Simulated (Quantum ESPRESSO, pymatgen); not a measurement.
# How much do settings move the PBE cell of SrTiO3?

A determination of SrTiO3 (doi:10.1007/s002690000103, 2000; from the Crystallography Open Database) has the symmetry Pm-3m by its coordinates and, in the standard setting, a = 3.9053 Å; the temperature isn't stated. Of 2 other database entries left by a screen for date, conditions and known doubts (one for each paper, copies merged, outliers from papers on other subjects dropped), 2 agree within 0.3 % on the edges; their volumes differ by -0.5 to 0.0 %. An edge of 3.905 Å at 300 K is reported in pmc:4588568. The database also has entries of this formula in I4/mcm, which weren't examined. The runs start from another database entry of the same phase, one of these (a = 3.8990 Å). The calculations give a static lattice, without the thermal and zero-point expansion that the measured cell holds, so a cell somewhat smaller than measured can be the better one. Before PBE is judged against this, how far do numerical settings move its result?

Calculated with Quantum ESPRESSO 7.5; plane-wave DFT, scalar-relativistic, without spin-orbit coupling; levels PBE, program as each step says.

### Step 1. Set-up

The structure is cubic, space group Pm-3m (No. 221). The conventional cell has a = 3.899 Å, b = 3.899 Å, c = 3.899 Å, α = 90.00°, β = 90.00°, γ = 90.00°. Nearest to Sr lie 12 O at 2.76 Å. Nearest to Ti lie 6 O at 1.95 Å. Nearest to O lie 2 Ti at 1.95 Å and 4 Sr at 2.76 Å. Farther neighbours and most contacts between anions are not listed.

### Step 2. PBE, the base run (Quantum ESPRESSO, GBRV 1.5 ultrasoft)

The work starts with PBE at the base settings of this series. The cutoff is 544 eV.

pw.in reads:

```
&control
  calculation = 'vc-relax'
  pseudo_dir = './'
  outdir = './tmp'
  disk_io = 'none'
  tstress = .true.
  tprnfor = .true.
  forc_conv_thr = 3.89e-04
  etot_conv_thr = 1.0e-4
  nstep = 60
/
&system
  ibrav = 0
  nat = 5
  ntyp = 3
  ecutwfc = 40
  ecutrho = 240
  occupations = 'smearing'
  smearing = 'fd'
  degauss = 0.00367
/
&electrons
  conv_thr = 2.5e-08
  mixing_beta = 0.4
  electron_maxstep = 120
/
&ions
/
&cell
  press_conv_thr = 0.15
/
ATOMIC_SPECIES
  Sr 87.620 sr_pbe_v1.uspp.F.UPF
  Ti 47.867 ti_pbe_v1.4.uspp.F.UPF
  O 15.999 o_pbe_v1.2.uspp.F.UPF
CELL_PARAMETERS angstrom
  3.89900000 0.00000000 0.00000000
  0.00000000 3.89900000 0.00000000
  0.00000000 0.00000000 3.89900000
ATOMIC_POSITIONS crystal
  Sr 0.50000000 0.50000000 0.50000000
  Ti 0.00000000 0.00000000 0.00000000
  O 0.50000000 0.00000000 0.00000000
  O 0.00000000 0.50000000 0.00000000
  O 0.00000000 0.00000000 0.50000000
K_POINTS automatic
  7 7 7 0 0 0
```

Run with:

```bash
> OMP_NUM_THREADS=1 mpirun -n 4 pw.x -nk 4 -in pw.in > pw.x.log
```

Log:

```text
Program PWSCF v.7.5 starts

     This program is part of the open-source Quantum ESPRESSO suite
     for quantum simulation of materials; please cite
         "P. Giannozzi et al., J. Phys.:Condens. Matter 21 395502 (2009);
         "P. Giannozzi et al., J. Phys.:Condens. Matter 29 465901 (2017);
         "P. Giannozzi et al., J. Chem. Phys. 152 154105 (2020);
          URL
     in publications or presentations arising from this work. More details at

     Parallel version (MPI & OpenMP), running on       4 processor cores
     Number of MPI processes:                 4
     Threads/MPI process:                     1

     MPI processes distributed on     1 nodes
     89818 MiB available memory on the printing compute node when the environment starts

     Current dimensions of program PWSCF are:
     Max number of different atomic species (ntypx) = 10
     Max number of k-points (npk) =  40000
     Max angular momentum in pseudopotentials (lmaxx) =  4
     Message from routine setup:
     using ibrav=0 with symmetry is DISCOURAGED, use correct ibrav instead

     K-points division:     npool     =       4
     Subspace diagonalization in iterative solution of the eigenvalue problem:
     a serial algorithm will be used

     G-vector sticks info
     --------------------
     sticks:   dense  smooth     PW     G-vecs:    dense   smooth      PW
     Sum        1041     681    213                25269    13613    2301

     Using Slab Decomposition

     bravais-lattice index     =            0
     lattice parameter (alat)  =       7.3680  a.u.
     unit-cell volume          =     399.9966 (a.u.)^3
     number of atoms/cell      =            5
     number of atomic types    =            3
     number of electrons       =        40.00
     number of Kohn-Sham states=           24
     kinetic-energy cutoff     =      40.0000  Ry
     charge density cutoff     =     240.0000  Ry
     scf convergence threshold =      2.5E-08
     mixing beta               =       0.4000
     number of iterations used =            8  plain     mixing
     energy convergence thresh.=      1.0E-04
     force convergence thresh. =      3.9E-04
     press convergence thresh. =      1.5E-01
     Exchange-correlation= SLA  PW   PBE  PBE
                           (   1   4   3   4   0   0   0)
     nstep                     =           60

     celldm(1)=   7.368042  celldm(2)=   0.000000  celldm(3)=   0.000000
     celldm(4)=   0.000000  celldm(5)=   0.000000  celldm(6)=   0.000000

     crystal axes: (cart. coord. in units of alat)
               a(1) = (   1.000000   0.000000   0.000000 )
               a(2) = (   0.000000   1.000000   0.000000 )
               a(3) = (   0.000000   0.000000   1.000000 )

     reciprocal axes: (cart. coord. in units 2 pi/alat)
               b(1) = (  1.000000  0.000000  0.000000 )
               b(2) = (  0.000000  1.000000  0.000000 )
               b(3) = (  0.000000  0.000000  1.000000 )

     PseudoPot. # 1 for Sr read from file:
     ./sr_pbe_v1.uspp.F.UPF
     Pseudo is Ultrasoft + core correction, Zval = 10.0
     Generated by new atomic code, or converted to UPF format
     Using radial grid of  883 points,  6 beta functions with:
                l(1) =   0
                l(2) =   0
                l(3) =   1
                l(4) =   1
                l(5) =   2
                l(6) =   2
     Q(r) pseudized with  6 coefficients,  rinner =    1.400   1.400   1.400
                                                       1.400   1.400

     PseudoPot. # 2 for Ti read from file:
     ./ti_pbe_v1.4.uspp.F.UPF
     Pseudo is Ultrasoft + core correction, Zval = 12.0
     Generated by new atomic code, or converted to UPF format
     Using radial grid of  851 points,  6 beta functions with:
                l(1) =   0
                l(2) =   0
                l(3) =   1
                l(4) =   1
[...]
Q(r) pseudized with  6 coefficients,  rinner =    1.000   1.000   1.000
                                                       1.000   1.000

     PseudoPot. # 3 for O  read from file:
     ./o_pbe_v1.2.uspp.F.UPF
     Pseudo is Ultrasoft + core correction, Zval =  6.0
     Generated by new atomic code, or converted to UPF format
     Using radial grid of  737 points,  5 beta functions with:
[...]
Q(r) pseudized with  8 coefficients,  rinner =    0.900   0.900   0.900
                                                       0.900   0.900

     atomic species   valence    mass     pseudopotential
     Sr               10.00    87.62000     Sr( 1.00)
     Ti               12.00    47.86700     Ti( 1.00)
     O                 6.00    15.99900     O ( 1.00)

     48 Sym. Ops., with inversion, found

   Cartesian axes

     site n.     atom                  positions (alat units)
         1        Sr     tau(   1) = (   0.5000000   0.5000000   0.5000000  )
         2        Ti     tau(   2) = (   0.0000000   0.0000000   0.0000000  )
         3        O      tau(   3) = (   0.5000000   0.0000000   0.0000000  )
         4        O      tau(   4) = (   0.0000000   0.5000000   0.0000000  )
         5        O      tau(   5) = (   0.0000000   0.0000000   0.5000000  )

[...]
Using radial grid of  883 points,  6 beta functions with:
[...]
Q(r) pseudized with  6 coefficients,  rinner =    1.400   1.400   1.400
                                                       1.400   1.400

     PseudoPot. # 2 for Ti read from file:
     ./ti_pbe_v1.4.uspp.F.UPF
     Pseudo is Ultrasoft + core correction, Zval = 12.0
     Generated by new atomic code, or converted to UPF format
     Using radial grid of  851 points,  6 beta functions with:
[...]
Q(r) pseudized with  6 coefficients,  rinner =    1.000   1.000   1.000
                                                       1.000   1.000

     PseudoPot. # 3 for O  read from file:
     ./o_pbe_v1.2.uspp.F.UPF
     Pseudo is Ultrasoft + core correction, Zval =  6.0
     Generated by new atomic code, or converted to UPF format
     Using radial grid of  737 points,  5 beta functions with:
                l(1) =   0
                l(2) =   0
                l(3) =   1
                l(4) =   1
                l(5) =   2
     Q(r) pseudized with  8 coefficients,  rinner =    0.900   0.900   0.900
                                                       0.900   0.900

     atomic species   valence    mass     pseudopotential
     Sr               10.00    87.62000     Sr( 1.00)
     Ti               12.00    47.86700     Ti( 1.00)
     O                 6.00    15.99900     O ( 1.00)

     48 Sym. Ops., with inversion, found

   Cartesian axes

     site n.     atom                  positions (alat units)
         1        Sr     tau(   1) = (   0.5049799   0.5049799   0.5049799  )
         2        Ti     tau(   2) = (   0.0000000   0.0000000   0.0000000  )
         3        O      tau(   3) = (   0.5049799   0.0000000   0.0000000  )
         4        O      tau(   4) = (   0.0000000   0.5049799   0.0000000  )
         5        O      tau(   5) = (   0.0000000   0.0000000   0.5049799  )

     number of k points=    20  Fermi-Dirac smearing, width (Ry)=  0.0037
     [... k-point list left out ...]

     Dense  grid:    25725 G-vectors     FFT dimensions: (  40,  40,  40)

     Smooth grid:    13997 G-vectors     FFT dimensions: (  30,  30,  30)

     Estimated max dynamical RAM per process >      50.37 MB

     Estimated total dynamical RAM >     182.63 MB

     Check: negative core charge=   -0.000007

     Initial potential from superposition of free atoms

     starting charge      38.9663, renormalised to      40.0000

[...]
Starting wfcs are   35 randomized atomic wfcs

[...]
per-process dynamical memory:    50.5 Mb

     Self-consistent Calculation

[...]
total energy              =    -287.01382414 Ry
[...]
iteration #  9     ecut=    40.00 Ry     beta= 0.40
     Davidson diagonalization with overlap
     ethr =  5.59E-09,  avg # of iterations =  3.9

[...]
total cpu time spent up to now is       16.7 secs

     total energy              =    -287.01382477 Ry
     estimated scf accuracy    <       0.00000074 Ry

     iteration # 10     ecut=    40.00 Ry     beta= 0.40
     Davidson diagonalization with overlap
     ethr =  1.85E-09,  avg # of iterations =  2.0

[...]
total cpu time spent up to now is       17.0 secs

     total energy              =    -287.01382478 Ry
     estimated scf accuracy    <       0.00000017 Ry

     iteration # 11     ecut=    40.00 Ry     beta= 0.40
     Davidson diagonalization with overlap
     ethr =  4.28E-10,  avg # of iterations =  3.1

     negative rho (up, down):  6.753E-02 0.000E+00

     total cpu time spent up to now is       17.4 secs

     total energy              =    -287.01382482 Ry
     estimated scf accuracy    <          6.6E-09 Ry

     iteration # 12     ecut=    40.00 Ry     beta= 0.40
     Davidson diagonalization with overlap
     ethr =  1.66E-11,  avg # of iterations =  3.5

     negative rho (up, down):  6.753E-02 0.000E+00

     total cpu time spent up to now is       17.8 secs

     total energy              =    -287.01382482 Ry
     estimated scf accuracy    <          2.7E-09 Ry

     iteration # 13     ecut=    40.00 Ry     beta= 0.40
     Davidson diagonalization with overlap
     ethr =  6.71E-12,  avg # of iterations =  1.8

     negative rho (up, down):  6.753E-02 0.000E+00

     total cpu time spent up to now is       18.2 secs

     End of self-consistent calculation
     [... eigenvalues left out ...]
     the Fermi energy is    10.6321 ev

!    total energy              =    -287.01382482 Ry
     estimated scf accuracy    <          2.3E-10 Ry
     smearing contrib. (-TS)   =      -0.00000000 Ry
     internal energy E=F+TS    =    -287.01382482 Ry

     The total energy is F=E-TS. E is the sum of the following terms:
     one-electron contribution =     -79.46152502 Ry
     hartree contribution      =      61.59723802 Ry
     xc contribution           =     -58.41461704 Ry
     ewald contribution        =    -210.73492078 Ry

     convergence has been achieved in  13 iterations

     negative rho (up, down):  6.753E-02 0.000E+00

     Forces acting on atoms (cartesian axes, Ry/au):

     atom    1 type  1   force =     0.00000000    0.00000000    0.00000000
     atom    2 type  2   force =     0.00000000    0.00000000    0.00000000
     atom    3 type  3   force =     0.00000000    0.00000000    0.00000000
     atom    4 type  3   force =     0.00000000    0.00000000    0.00000000
     atom    5 type  3   force =     0.00000000    0.00000000    0.00000000

     Total force =     0.000000     Total SCF correction =     0.000000

     Computing stress (Cartesian axis) and pressure

     negative rho (up, down):  6.753E-02 0.000E+00
          total   stress  (Ry/bohr**3)                   (kbar)     P=        0.41
   0.00000282   0.00000000   0.00000000            0.41        0.00        0.00
   0.00000000   0.00000282   0.00000000            0.00        0.41        0.00
   0.00000000   0.00000000   0.00000282            0.00        0.00        0.41

     Message from routine punch:
     Nothing written, as per user request (disk_io='none')

     [... timings left out ...]
=------------------------------------------------------------------------------=
   JOB DONE.
=------------------------------------------------------------------------------=
```

Elapsed: 19 s, on 4 MPI ranks of Arm Neoverse V1, shared host; peak memory 0.35 GiB.

The steps of the relaxation:

```csv
step,energy less that of the first step (eV),largest force (eV/Å),volume (Å³)
1,0.0000,0.0000,59.27
2,-0.0294,0.0000,60.93
3,-0.0296,0.0000,61.06
4,-0.0308,0.0000,61.06
```

```csv
"conventional cell, symmetrised",before,after,change
a (Å),3.899,3.938,+1.0 %
b (Å),3.899,3.938,+1.0 %
c (Å),3.899,3.938,+1.0 %
volume (Å³/atom),11.85,12.21,+3.0 %
```

Final coordinates:

```
Sr Ti O
1.0
     3.93783    0.00000    0.00000
     0.00000    3.93783    0.00000
     0.00000    0.00000    3.93783
Sr Ti O
1 1 3
Cartesian
  1.9689 1.9689 1.9689
  0.0000 0.0000 0.0000
  1.9689 0.0000 0.0000
  0.0000 1.9689 0.0000
  0.0000 0.0000 1.9689
```

Quantum ESPRESSO ends a cell relaxation with one calculation on a basis chosen anew, whose energy isn't comparable with those of the walk. The program keeps the symmetry of the start, so no distortion to lower symmetry was tested.

Conventional cell: a = 3.9378 Å (+0.83 %); volume 12.212 Å³ an atom.

PBE: volume error +2.5 %.

### Step 3. PBE, k-mesh 4×4×4

This run takes the base input with another k-mesh, to see whether the cell has converged in Brillouin-zone sampling.

pw.in: that of step 2 with these lines changed.

```diff
@@ -46,2 +46,2 @@
 K_POINTS automatic
-  7 7 7 0 0 0
+  4 4 4 0 0 0
```

Log:

```text
[banner, memory and clock lines left out]
Program PWSCF v.7.5 starts

          URL

     Message from routine setup:
     using ibrav=0 with symmetry is DISCOURAGED, use correct ibrav instead

     G-vector sticks info

     bravais-lattice index     =            0
     lattice parameter (alat)  =       7.3680  a.u.
     unit-cell volume          =     399.9966 (a.u.)^3
     number of atoms/cell      =            5
[...]
Computing stress (Cartesian axis) and pressure

     negative rho (up, down):  6.753E-02 0.000E+00
          total   stress  (Ry/bohr**3)                   (kbar)     P=        0.43
[...]
0.00000000   0.00000293   0.00000000            0.00        0.43        0.00
   0.00000000   0.00000000   0.00000293            0.00        0.00        0.43

     Message from routine punch:
     Nothing written, as per user request (disk_io='none')

     [... timings left out ...]
[key lines of the parts left out:]
!    total energy              =    -287.01255675 Ry
the Fermi energy is    10.6311 ev
convergence has been achieved in  12 iterations
```

Elapsed: 14 s, on 4 MPI ranks; peak memory 0.35 GiB.

Conventional cell: a = 3.9381 Å (+0.84 %); volume 12.215 Å³ an atom.

PBE, k-mesh 4×4×4: volume error +2.5 %, against +2.5 % for PBE; the edges move by 0.01 % at most.

### Step 4. PBE, cutoff 735 eV

This run takes the base input with another plane-wave cutoff, for wavefunctions and density alike. Stress converges more slowly with the basis than energy does, so cells feel a low cutoff first.

pw.in: that of step 3 with these lines changed.

```diff
@@ -15,4 +15,4 @@
   ntyp = 3
-  ecutwfc = 40
-  ecutrho = 240
+  ecutwfc = 54
+  ecutrho = 324
   occupations = 'smearing'
@@ -46,2 +46,2 @@
 K_POINTS automatic
-  4 4 4 0 0 0
+  7 7 7 0 0 0
```

Log:

```text
[banner, memory and clock lines left out]
Program PWSCF v.7.5 starts

          URL

     Message from routine setup:
     using ibrav=0 with symmetry is DISCOURAGED, use correct ibrav instead

     G-vector sticks info

     bravais-lattice index     =            0
     lattice parameter (alat)  =       7.3680  a.u.
     unit-cell volume          =     399.9966 (a.u.)^3
     number of atoms/cell      =            5
[...]
Computing stress (Cartesian axis) and pressure

     negative rho (up, down):  6.686E-02 0.000E+00
          total   stress  (Ry/bohr**3)                   (kbar)     P=        0.05
[...]
0.00000000   0.00000031   0.00000000            0.00        0.05        0.00
   0.00000000   0.00000000   0.00000031            0.00        0.00        0.05

     Message from routine punch:
     Nothing written, as per user request (disk_io='none')

     [... timings left out ...]
[key lines of the parts left out:]
!    total energy              =    -287.01556478 Ry
the Fermi energy is    10.6437 ev
convergence has been achieved in  13 iterations
```

Elapsed: 32 s, on 4 MPI ranks; peak memory 0.43 GiB; 2.1 min of CPU time.

Conventional cell: a = 3.9369 Å (+0.81 %); volume 12.204 Å³ an atom.

PBE, cutoff 735 eV: volume error +2.4 %, against +2.5 % for PBE; the edges move by 0.02 % at most.

(Continued in part 2 of 2.)

[Logs are printed without paths, hosts, clocks, repeated set-up lines and the standing remarks that a program may print on its own settings, such as how far it seeks lower states.]

[Hosts, paths, dates, database ids (printed as entryN), source tags and the programs' standing remarks are cut or masked in the printed files.]

[Quantum ESPRESSO's closing line is left out.]
